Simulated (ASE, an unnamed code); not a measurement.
# How settings change the result for void in ZrH (64 atoms), part 3 of 3

One fixed geometry of void in ZrH (64 atoms) is solved on a ladder of settings. A setting counts as converged where the r.m.s. difference of forces stays under 1 % of the r.m.s. force.

unnamed code; Kohn-Sham DFT, PBE, PAW (set soft_2), plane waves.

The cell: 32 Zr and 32 H. The main run has no spin polarisation.

So far. Step 8 (Dispersion D4): Forces differ from the reference by 6.3 meV/Å r.m.s., 2.0 % of their size; the pressure by -1.6 GPa. Step 9 (Cutoff 500 eV): Forces differ from the reference by 0.32 meV/Å r.m.s., 0.10 % of their size, well within a tolerance of 1 %; the energy by -0.97 meV/atom. It took 2 min and 9 cycles; the reference's time can't be set against it, since the two runs asked for unlike analyses.

### 11. The reference in detail

With the settings judged, the reference run is read for its physics.

Neighbours are counted within 2.48 Å (H-Zr).

Length of the force by element and coordination:

```
element  coordination  atoms  mean length of the force (eV/Å)  spread   least   most
      H           all     32                            0.264   0.114  0.0551  0.540
      H             2      1                            0.290       0   0.290  0.290
      H             3      7                            0.270   0.112   0.118  0.483
      H             4     24                            0.261   0.117  0.0551  0.540
     Zr           all     32                            0.655   0.314   0.212   1.71
     Zr             2      1                            0.527       0   0.527  0.527
     Zr             3      7                            0.673   0.288   0.228   1.17
     Zr             4     24                            0.655   0.326   0.212   1.71
```

Löwdin charges by element and coordination (they lack the spilled electrons, 0.042 e an atom on average):

```
element  coordination  atoms  mean charge (e)  spread   least    most
      H           all     32           -0.180  0.0188  -0.249  -0.152
      H             2      1           -0.249       0  -0.249  -0.249
      H             3      7           -0.202  0.0047  -0.211  -0.197
      H             4     24           -0.171  0.0068  -0.180  -0.152
     Zr           all     32            0.264  0.0368   0.195   0.383
     Zr             2      1            0.195       0   0.195   0.195
     Zr             3      7            0.271  0.0312   0.216   0.328
     Zr             4     24            0.265  0.0361   0.199   0.383
```

States in the cell by windows of 1 eV, zero at the Fermi level; the larger projections on atomic orbitals stand beside the total:

```csv
from (eV),to (eV),total,Zr d,H s,Zr s
-14,-9,0.0,0.0,0.0,0.0
-9,-8,0.5,0.1,0.2,0.3
-8,-7,7.6,1.5,3.2,2.8
-7,-6,20.1,6.7,9.3,3.5
-6,-5,17.9,5.8,9.7,1.6
-5,-4,14.0,3.3,8.7,1.4
-4,-3,3.8,0.9,2.5,0.3
-3,-2,17.2,13.2,0.4,3.4
-2,-1,42.0,34.9,0.8,5.0
-1,0,38.6,33.5,0.3,2.7
0,1,44.8,40.1,0.4,2.1
1,2,40.4,37.5,0.3,1.2
```

The curve was stored every 0.10 eV, coarse against its broadening of 0.08 eV, so these counts are rough.

The stored curve holds about 162 of the 416 electrons; the rest, give or take the few that broadening carries across the Fermi level, lie in deeper levels below its range.

The levels nearest the highest filled one (over half full), pooled over k-points and spins:

```csv
level less the highest filled one (eV),occupation
-0.0407,1.68
-0.0355,1.62
-0.0216,1.42
-0.0169,1.34
-0.0103,1.22
0,1.02
0.0018,0.983
0.0094,0.833
0.0234,0.578
0.0241,0.568
0.0338,0.423
0.0384,0.365
```

Electrostatic potential energy in the ab plane at fractional z = 0.519, through the centre, with atoms of Zr within 0.45 Å of it. With pseudopotentials it is smooth inside the atoms' cores, unlike the true potential.

Ten even steps from '_' (-63 eV) to '@' (16 eV), each cell a mean:
```
%%@@@@@@@@@@@@@@@@%%@@@@@@@@@@@@@@%%%%@@@@@@@@@@@@@@%%
**##%%@@@@@@@@%%######%%@@@@@@@@%%##**##%%@@@@@@@@%%##
::==##%%@@@@%%++--::==##%%@@@@%%++::..--##%%@@@@%%++::
__..**%%@@@@##--____..++%%@@@@##--____..++%%@@%%##--__
__::**%%@@@@##==____..**%%@@@@##==____::**%%@@@@##==__
==**%%@@@@@@%%**==--++##%%@@@@%%**====++##@@@@@@%%##++
%%%%@@@@@@@@@@%%%%##%%%%@@@@@@@@%%%%%%%%@@@@@@@@@@%%%%
@@@@@@@@@@@@@@@@@@@@@@@@@@@@@@@@@@@@@@@@@@@@@@@@@@@@@@
%%@@@@@@@@@@@@@@@@@@@@@@@@@@@@@@@@@@@@@@@@@@@@@@@@@@%%
**##%%@@@@@@@@@@@@@@@@@@@@@@@@@@@@@@@@@@@@@@@@@@@@%%**
..==##%%@@@@@@@@@@@@@@@@@@@@@@@@@@@@@@@@@@@@@@@@%%++::
__..++%%@@@@@@@@@@@@@@@@@@@@@@@@@@@@@@@@@@@@@@@@##--__
__::**%%@@@@@@@@@@@@@@@@@@@@@@@@@@@@@@@@@@@@@@@@##==__
==**%%@@@@@@@@@@@@@@@@@@@@@@@@@@@@@@@@@@@@@@@@@@%%##++
%%%%@@@@@@@@@@@@@@@@@@@@@@@@@@@@@@@@@@@@@@@@@@@@@@%%%%
@@@@@@@@@@@@@@@@@@@@@@@@@@@@@@@@@@@@@@@@@@@@@@@@@@@@@@
%%@@@@@@@@@@@@@@@@%%@@@@@@@@@@@@@@@@%%@@@@@@@@@@@@@@@@
####%%@@@@@@@@%%##**##%%@@@@@@@@%%##**##%%@@@@@@@@%%##
::==##%%@@@@%%**--..--##%%@@@@%%**::::--**%%@@@@%%**--
__..++%%@@@@##--____..++%%@@@@##==____..++%%@@@@##--__
__::**%%@@@@%%==..__..**%%@@@@%%==..__::++%%@@@@##==__
==++##@@@@@@%%##++==++##@@@@@@%%##++==++##@@@@@@%%##==
%%%%@@@@@@@@@@%%%%%%%%@@@@@@@@@@%%%%%%%%@@@@@@@@@@%%%%
@@@@@@@@@@@@@@@@@@@@@@@@@@@@@@@@@@@@@@@@@@@@@@@@@@@@@@
```
Columns run along a (9.7 Å; values clipped at the 3rd and 97th percentile), rows up along b (9.7 Å). Atoms in or near the plane, at fractional coordinates: Zr at (0.00, 0.16), Zr at (0.00, 0.50), Zr at (0.00, 0.83), Zr at (0.34, 0.17), Zr at (0.33, 0.83), Zr at (0.67, 0.17), Zr at (0.67, 0.83).

ELF in the ab plane at fractional z = 0.519, through the centre, with atoms of Zr within 0.45 Å of it. It is the smooth field of the valence electrons, not physical close to the nuclei.

Ten even steps from '0' (0.01) to '9' (0.79), each cell a mean:
```
112466421112466321123565321
531244224531254224532353125
994132279994243279995232279
597222497497333496497222497
796232498697333498796222498
863243259984233269973243258
222465212320133113322475312
223576310000122100125887432
222466421100011111357886322
642234321100000112456653135
995112210000000011234421289
497101100000000001122210496
796101100000000001112210398
863122100000011111112321258
222343211111233321112454222
223564211111355321112577532
123565211111366310001477421
532354124541255225641265224
994233279995243279995233279
497222397498222397488222497
697222389797222399797222398
973133148973133148873232259
221355212211355211211354212
223466432223566422223565322
```
Columns run along a (9.7 Å), rows up along b (9.7 Å). Atoms in or near the plane, at fractional coordinates: Zr at (0.00, 0.16), Zr at (0.00, 0.50), Zr at (0.00, 0.83), Zr at (0.34, 0.17), Zr at (0.33, 0.83), Zr at (0.67, 0.17), Zr at (0.67, 0.83).

Mean Löwdin charges: H -0.18, Zr +0.26 e (they miss 0.65 % of the electrons, so they add up to more than the cell's charge). Charges this small depend on the projection, at times even in sign. Within 0.4 eV of the Fermi level the largest share is Zr d (91 % of the projected weight).

### 12. Structure statistics

These statistics describe the geometry on which the runs were made.

Density 5.23 g/cm³, 14.63 Å³ an atom.

g(r), total and by pair (bins of 0.2 Å):

```
r (Å)  total   H-H  H-Zr  Zr-Zr
 1.90   0.37  0.00  0.74   0.00
 2.10   4.84  0.00  9.69   0.00
 2.30   0.00  0.00  0.00   0.00
 2.50   0.86  3.45  0.00   0.00
 2.70   0.00  0.00  0.00   0.00
 2.90   0.00  0.00  0.00   0.00
 3.10   0.16  0.22  0.00   0.43
 3.30   3.38  3.80  0.00   9.76
 3.50   0.29  0.00  0.00   1.18
 3.70   0.40  0.00  0.79   0.00
 3.90   2.50  0.05  4.98   0.00
 4.10   2.47  4.95  2.46   0.00
 4.30   0.00  0.00  0.00   0.00
 4.50   0.71  1.47  0.00   1.40
 4.70   0.26  0.51  0.00   0.55
 4.90   0.67  0.83  0.47   0.89
 5.10   1.89  1.06  3.25   0.00
 5.30   0.96  1.94  0.94   0.00
 5.50   0.00  0.00  0.00   0.00
 5.70   1.26  0.00  0.00   5.04
 5.90   2.07  2.33  1.80   2.33
 6.10   0.79  0.00  1.57   0.00
 6.30   0.31  0.00  0.63   0.00
 6.50   0.70  1.00  0.40   0.99
 6.70   1.34  1.78  0.90   1.78
 6.90   1.73  1.71  2.59   0.02
 7.10   0.74  0.13  1.38   0.06
 7.30   1.26  1.58  0.22   3.02
```

Bonds by pair of elements; cutoffs follow the first minimum of g(r), held within bounds set by covalent radii, and pairs that aren't listed don't count as bonded:

| pair A-B | cutoff (Å) | bonds | mean length (Å) | spread (Å) | shortest (Å) | B about A | A about B |
| --- | --- | --- | --- | --- | --- | --- | --- |
| H-Zr | 2.48 | 119 | 2.04 | 0.029 | 1.96 | 3.72 | 3.72 |

How many atoms have how many bonded neighbours:

```
element  mean  2  3   4
      H  3.72  1  7  24
     Zr  3.72  1  7  24
```

First main peaks of g(r), for some of the pairs, lie near 2.47 Å (H-H), 2.04 Å (H-Zr) and 3.33 Å (Zr-Zr). Counting bonds as in the table, 75 % of H atoms have 4 and 75 % of Zr atoms have 4 bonded neighbours.

A closer look about Zr34, whose charge lies farthest from its element's mean: 8 atoms, nearest first, numbered in the order of the input, with positions taken from that point.

```csv
atom,x,y,z,distance (Å),bonds,Löwdin charge (e),Fx,Fy,Fz (eV/Å)
Zr34,0.00,0.00,0.00,0.00,4,0.38,0.55,-0.16,0.67
H36,-1.57,0.00,-1.24,2.00,4,-0.17,-0.23,0.13,0.20
H35,-1.55,0.03,1.29,2.02,3,-0.20,-0.13,0.20,-0.15
H56,1.65,0.02,-1.19,2.04,4,-0.18,0.09,-0.01,-0.09
H55,1.69,0.03,1.24,2.09,3,-0.21,-0.31,0.06,-0.02
Zr26,0.07,-3.22,0.01,3.22,4,0.28,-0.19,-0.21,0.18
Zr10,-3.23,0.03,0.04,3.23,4,0.26,0.75,-0.19,0.09
Zr54,3.30,0.04,0.01,3.31,4,0.25,-0.57,-0.14,0.29
```

The column of bonds counts only the pairs H-Zr within 2.48 Å; other neighbours, such as metal atoms beside each other in a compound, aren't counted, and periodic images can show an atom twice.

### 13. Results

| Quantity | Value |
| --- | --- |
| free energy per atom | -2100.1093 eV/atom |
| density | 5.233 g/cm³ |
| pressure | -1.431 GPa |
| r.m.s. force component | 0.319 eV/Å |
| wall time of the 8 DFT runs | 18 min |

**Reading.** Tightening the reference moves its forces by 0.10 % with a cutoff of 500 eV and 5.9 % with the k-mesh 3×3×3, so it isn't converged in k-sampling. Of the other numerical variants, support functions low (0.29 %) stays within 1 % of the reference; cutoff 250 eV (3.2 %) and Γ point alone (28 %) lie over 1 %. Among the changes of functional, dispersion, potentials or spin set against this reference, dispersion D4 moves the forces most, by 6.3 meV/Å r.m.s. (2.0 %). At 64 atoms the run with support functions low takes roughly 1.5 times the time of plane waves (whose run also made extra analyses, so the like-for-like ratio is larger), in 11 SCF cycles against 9. Differences between support functions and plane waves include what basis error the plane-wave run still has.

39 levels are partly filled, by over 2 % (on the run's k-points): at this level the cell shows no clear gap. Counting bonds as in the table, 75 % of H atoms have 4 and 75 % of Zr atoms have 4 bonded neighbours.

Caveats: The geometry was built by rule, was displaced at random and isn't relaxed at this level: its force components are 0.32 eV/Å r.m.s.

Wall times in the study that this comes from, which may hold more runs than are used here (ZrH, 64 atoms), on shared hosts:

| program | run | level | k-mesh | cutoff | hardware | wall time |
| --- | --- | --- | --- | --- | --- | --- |
| ASE | building the cell | – | – | – | 1 thread of Intel Xeon at 2.80GHz (Skylake/Cascade Lake) | 1.2 s |
| unnamed code | SCF and DOS | PBE | 2×2×2 | 420 eV | 4 threads of AMD EPYC 7R43 (Zen 3) | 78 s |
| unnamed code | SCF and DOS | PBE | 2×2×2 | 990 eV | 4 threads of AMD EPYC 7R43 (Zen 3) | 5.5 min |
| unnamed code | SCF and DOS (altered settings) | PBE | 1×1×1 | 420 eV | 4 threads of AMD EPYC 7R43 (Zen 3) | 14 s |
| unnamed code | SCF and DOS | PBE | 3×3×3 | 420 eV | 4 threads of AMD EPYC 7R43 (Zen 3) | 4.9 min |
| unnamed code | SCF and DOS (altered settings) | PBE | 2×2×2 | 250 eV | 4 threads of AMD EPYC 7R43 (Zen 3) | 41 s |
| unnamed code | SCF | PBE, low-accuracy support functions | 2×2×2 | 420 eV | 4 threads of AMD EPYC 7R43 (Zen 3) | 1.9 min |
| unnamed code | SCF and DOS | PBE+D4 | 2×2×2 | 420 eV | 4 threads of AMD EPYC 7R43 (Zen 3) | 90 s |
| unnamed code | SCF and DOS | PBE | 2×2×2 | 500 eV | 4 threads of AMD EPYC 7R43 (Zen 3) | 2 min |

[Logs are printed without paths, hosts, clocks, repeated set-up lines and the standing remarks that a program may print on its own settings, such as how far it seeks lower states.]

[Hosts, paths, dates, database ids (printed as entryN), source tags and the programs' standing remarks are cut or masked in the printed files.]
